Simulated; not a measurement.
# H_P in BP (F-43m), charge −1, part 2 of 2

One charge state (−1) of a hydrogen on a lattice site in BP (F-43m), run in a cell of 54 host atoms with 1 P taken out and 1 H put in.

Plane-wave PAW DFT, r2SCAN; relaxation and single points of a defect supercell at fixed charge in a uniform background.

So far. Step 2 (Relaxation, r2SCAN): Among the atoms that came to bonding distance: B35–H10 1.19 Å (from 1.96).

## Step 3: Levels and charges at this geometry

Level of this step: plane-wave PAW DFT, r2SCAN; single point of a charged defect supercell on the structure relaxed with r2SCAN.

This run also reports how far each state near the gap is spread, and the spin density at the nuclei.

qm1_M1.point/input.yaml

```yaml
crystal:
  checkpoint: "../qm1_M1.relax.run"
  host: checkpoint
total_charge: -1
basis:
  ecutwfc: 500
  xc_grid: 2
hamiltonian:
  xc: r2scan
kpoints:
  mp_grid: { grid: [2, 2, 2], shift: [0.5, 0.5, 0.5] }
magnetization:
  spin_polarized: true
  initial_magnetization: 1
  spin_locking: { lock_magnetization: hard }
scf:
  occupations: { method: fixed }
  max_iter: 100
output:
  forces: true
  eigenvalues: true
  charged_corrections:
    epsilon: 9.31
    static_epsilon: 9.42
    defect_position: [0.25, 0.583333, 0.583333]
  eigenstates: { localisation: true }
  populations: true
  efg: {}
checkpoint:
  read: "../qm1_M1.relax.run"
  write: "../qm1_M1.point.run"
  compress: false
  write_wavefunctions: false
  write_every: 100000
```

On the command line:

```bash
$ dft run input.yaml --threads 4 --pin off --max-ram 7536MiB --backend cpu --events-out ev --progress --plain --runs-dir out
```

Numbers of over 12 decimals in the logs are rounded to 6 here.

What it wrote:

```text
[...]
crystal.checkpoint: the structure is that of <dir>, a `relax` run, at its step 11: its result, under r2scan at a charge of -1 e; 54 atoms read, 0 with a starting moment; crystal.structure_sha256 for this input is
[...]
Crystal: 54 atoms, lattice volume = 630.197 Å³
Basis set: ecut = 500 eV, 16049 PW (Γ), exchange–correlation on 144×144×144 points (8 copies of the dense FFT grid, shifted against one another)
Bands: 161, of which v1, the nominal top of the filled ones, is band 107 counted from 1 (106 counted from 0)
Symmetry: 1 space group operations
[...]
k-points: 4 of 8 (time reversal used)
[...]
Stability of the state it starts from, as read at its close in the collinear treatment: not read, because the mixer in use, unlike msr1, does not test its closes by its own steps (another_mixer); its run was given moments
Starting moments: Σ|m| = 1 μB on 54 of 54 sites; this step starts from the density that it was given
[...]
SCF iter   1: F=—  HF=-23992.743612 eV  |F-HF|=—  |Δ(HF+E_count)|=         —  Δρ=7.45e-7 (↑7.45e-7 ↓7.43e-7)  dr2=1.07e-8  dr2_τ=5.69e-11  dr2_m=1.19e-12  M=1.000 μB ∫|m|=2.728 μB  β_m=1.20  ethr=1.59e-11  ⟨swp⟩=3.0  Hψ=3035  notcnv=0
[...]
SCF iter   2: F=-23992.743612 eV  HF=-23992.743612 eV  |F-HF|=3.77e-9  |Δ(HF+E_count)|=   2.72e-9  Δρ=5.71e-7 (↑5.71e-7 ↓5.71e-7)  dr2=6.35e-9  dr2_τ=3.31e-11  dr2_m=4.29e-13  M=1.000 μB ∫|m|=2.728 μB  ethr=5.00e-12  ⟨swp⟩=2.0  Hψ=1992  notcnv=0
SCF 1 converged in 2 iterations: F = -23992.743612 eV  dr2 = 6.35e-9
[...]
this state was not tested for a lower state beside it, because the mixer in use, unlike msr1, does not test its closes by its own steps (another_mixer; see scf.mixing.algorithm and scf.lower_state_search)
SCF converged after 2 iterations
Magnetization: 1.0000 μB (107.0000 up, 106.0000 down)
Absolute magnetization: 2.7372 μB (∫|ρ↑−ρ↓|, with the PAW one-centre terms)
[...]
Per-site moments (μB) at R_I (Å): [(0.00300789, 0.810680), (1.2415032163505929e-5, 0.811136), (0.000584618, 0.808800), [... 51 left out ...]
Free energy (F): -23992.743612 eV
[...]
Internal energy: -23992.743612 eV  (E = F + TS)
E sigma→0 (E₀):  -23992.743612 eV
Fermi energy:    10.055283 (↑ 10.055283, ↓ 9.266227) eV
[...]
--- Forces (eV/Å), atoms counted from 1 ---
  atom   1  B      0.00005404    -0.00053578     0.00057904
  atom   2  P     -0.00031144     0.00048636    -0.00066725
  [... 3 atoms left out ...]
  atom   6  P      0.00080691    -0.00002536    -0.00117781
  [... 3 atoms left out ...]
  atom  10  H      0.00067305     0.00120881     0.00116688
  [... 3 atoms left out ...]
  atom  14  P     -0.00053997     0.00059619     0.00111919
  [... 2 atoms left out ...]
  atom  17  B     -0.00281587     0.00170825     0.00109253
  [... 4 atoms left out ...]
  atom  22  P     -0.00253968     0.00302117     0.00225386
  [... 3 atoms left out ...]
  atom  26  P      0.00045024    -0.00011715     0.00102975
  [... 2 atoms left out ...]
  atom  29  B      0.00179151    -0.00261825     0.00032682
  [... 3 atoms left out ...]
  atom  33  B      0.00006046    -0.00027823    -0.00087116
  [... 1 atom left out ...]
  atom  35  B      0.00105043     0.00009205    -0.00143088
  [... 12 atoms left out ...]
  atom  48  P      0.00013777     0.00114371    -0.00123449
  [... 6 atoms left out ...]
  max |Σ_I F_I| component: 3.42e-3 eV/Å
--- PAW observables at the nuclei: V_zz in 10²¹ V/m², potentials from the cell's mean, atoms counted from 1 ---
  [... 10 lines on atoms farther from the defect left out ...]
  atom   6  P  V_zz =    -1.318444   η = 0.2383   by run symmetry: allowed
            electrostatic potential = -1494.850546 V   contact ρ = 15990.434341 e/Å³   contact ρ_s (e/Å³): all electrons -0.352138, valence -0.312121
  [... 6 lines on atoms farther from the defect left out ...]
  atom  10  H  V_zz =    +1.899782   η = 0.0153   by run symmetry: allowed
[...]
atom  14  P  V_zz =    -1.194176   η = 0.3181   by run symmetry: allowed
[...]
atom  17  B  V_zz =    +0.367519   η = 0.0935   by run symmetry: allowed
[...]
atom  22  P  V_zz =    -1.441321   η = 0.2356   by run symmetry: allowed
[...]
atom  26  P  V_zz =    -1.194374   η = 0.3176   by run symmetry: allowed
[...]
atom  29  B  V_zz =    +0.367554   η = 0.0940   by run symmetry: allowed
[...]
atom  33  B  V_zz =    +0.650274   η = 0.1322   by run symmetry: allowed
[...]
atom  35  B  V_zz =    -1.220207   η = 0.0008   by run symmetry: allowed
[...]
atom  48  P  V_zz =    -1.318928   η = 0.2378   by run symmetry: allowed
[...]
--- Charged-cell corrections in eV (Makov–Payne, q = -1.000 e, ε = 9.310 of the electrons, 9.420 with the ions) ---
[...]
E_corr1          = +0.260527  (monopole, q²α_M/2εL)
  F Makov-Payne    = n/a  (the rows are of the electrons' constant alone; dft place-levels tells what screens the charge)
[...]
--- Band table (eV; the first three rows and the last of 8) ---
[...]
[... further k-points left out ...]
--- Löwdin populations: 54 sites ---
  site symbol       q [e]    m [muB]
     0      B      3.6977     0.0061
     1      P      4.2633     0.0001
  [... 3 atoms left out ...]
     5      P      4.2364    -0.0429
  [... 3 atoms left out ...]
     9      H      0.9119    -0.0031
  [... 3 atoms left out ...]
    13      P      4.2380     0.0402
  [... 2 atoms left out ...]
    16      B      3.6711     0.7262
  [... 4 atoms left out ...]
    21      P      4.2308    -0.0262
  [... 3 atoms left out ...]
    25      P      4.2380     0.0403
  [... 2 atoms left out ...]
    28      B      3.6711     0.7262
  [... 3 atoms left out ...]
    32      B      3.6540    -0.6442
  [... 1 atom left out ...]
    34      B      3.7175     0.0219
  [... 12 atoms left out ...]
    47      P      4.2364    -0.0429
  [... 6 atoms left out ...]
  spilling = 0.008890 (of n_electrons = 213.000000)
```

The job ended after 44 s (4 threads of Arm Neoverse V2, shared host; peak memory 3 GiB).

States next to the filling edge at the first k-point, on the run's own zero (eigenstates.tsv). The participation number counts the atoms that a state is spread over, of 54; bands count from 0.

```tsv
spin	band	energy (eV)	occupation	participation	largest share on	share
down	100	7.610	1.00	45.8	B11	0.03
down	101	7.631	1.00	46.4	B35	0.03
down	102	7.701	1.00	48.6	B9	0.03
down	103	8.386	1.00	44.3	B33	0.06
down	104	8.457	1.00	48.1	B9	0.03
down	105	9.105	1.00	10.0	B33	0.28
down	106	10.692	0.00	46.5	B17	0.05
down	107	10.751	0.00	51.4	P34	0.03
down	108	10.825	0.00	51.3	P18	0.03
down	109	10.987	0.00	40.9	B33	0.06
down	110	11.080	0.00	46.6	P20	0.03
up	101	7.596	1.00	47.5	P36	0.03
up	102	7.656	1.00	48.4	B3	0.03
up	103	8.367	1.00	45.5	B9	0.03
up	104	8.400	1.00	47.3	B17	0.03
up	105	8.785	1.00	15.2	B17	0.15
up	106	10.055	1.00	8.3	B17	0.23
up	107	10.729	0.00	50.5	B33	0.04
up	108	10.800	0.00	50.7	P34	0.03
up	109	10.812	0.00	51.3	P18	0.03
up	110	11.052	0.00	46.8	B33	0.05
up	111	11.104	0.00	44.4	P24	0.03
```

Under r2SCAN at the first k-point of a 2×2×2 shifted mesh, the highest filled state is spin up, spread over 8 of 54 atoms, and the lowest empty one, 0.64 eV above it, is spin down, spread over 47 of 54 atoms.

Löwdin populations of the atoms near the centre, and their excess over far atoms of the same element, which can also hold differences between inequivalent host sites (the log counts sites from 0):

```tsv
atom	distance from the centre (Å)	electrons	excess
H10	0.82	0.912	-
B35	2.01	3.717	0.023
B33	2.10	3.654	-0.041
B29	2.13	3.671	-0.024
B17	2.14	3.671	-0.024
P26	3.17	4.238	-0.025
P14	3.17	4.238	-0.025
P6	3.18	4.236	-0.027
```

The largest moments in the atoms' spheres: B17 0.27, B29 0.27, B33 -0.23, B41 0.04, B53 0.02, B23 0.02 μB.

From the caveats of place-levels on the r2SCAN run of this state at a 2×2×2 shifted mesh, each cut to its opening words:

- charge −1 (1 μB): it parts from the run at its places by a charge that spreads by about 1.7 Å along one vector (1.4 Å or more is wide), by its potential at epsilon 9.31, taken [...]
- charge −1 (1 μB): its alignment with the host at atomic sites is doubtful: the mean over the far sites moves by +0.0868 eV from their farther parts to their nearer, more than [...]
- charge −1 (1 μB): flagged: stability check not made

## Step 4: What came out

```yaml
charge: −1
total_moment: 1.00 μB, locked in the input
energy_gained_in_the_first_finished_relaxation_of_this_state_as_set_up: 3.37 eV, from the randomly displaced start
largest_displacement_from_the_ideal_sites: 0.81 Å
neighbours_of_h10: B 1.19, B 2.52, B 2.52, B 2.54, P 2.56, P 2.58, P 2.58 Å
move_of_h10_off_its_site: 0.81 Å
highest_filled_state_at_the_first_k_point: spin up, spread over 8 of 54 atoms
lowest_empty_state_at_the_first_k_point: 0.64 eV above it, spin down, spread over 47 of 54 atoms
```

**Reading.** At charge −1 the cell relaxes by 3.37 eV from its start (a figure that depends in part on that start) in its first finished relaxation; after the last one (r2SCAN) atoms stand up to 0.81 Å from the ideal sites; at the first k-point the highest filled state is spread over 8 of 54 atoms and the lowest empty one lies 0.64 eV above it. place-levels (r2SCAN) holds charge −1 at 1 μB, and puts (0/−1) at 1.14 eV above the valence top, with a gap of 1.41 eV. The energy fell by 3.365 eV from the randomly displaced start; against the sites as typed, H10 ends farthest off, by 0.81 Å, once the mean shift is taken out. H10 ends 0.82 Å from where it was put, so the defect's name tells the start alone. Against a neutral run at the same places, place-levels reads the difference in charge as wide (1.69 Å where it is widest against the cell, wide from 1.36 Å); the carrier so read can be that of either run. Limits: r2SCAN makes the gap too small and tends to spread out bound carriers.

[Logs are printed without paths, hosts, clocks, repeated set-up lines and the standing remarks that a program may print on its own settings, such as how far it seeks lower states.]

[Hosts, paths, dates, database ids (printed as entryN), source tags and the programs' standing remarks are cut or masked in the printed files.]

[A defect's name tells the site on which it was built; relaxed atoms can leave that site.]

[For some hosts the program warned that the k-mesh of the response run may be too coarse for force constants and the static dielectric constant; such warnings are not shown here.]
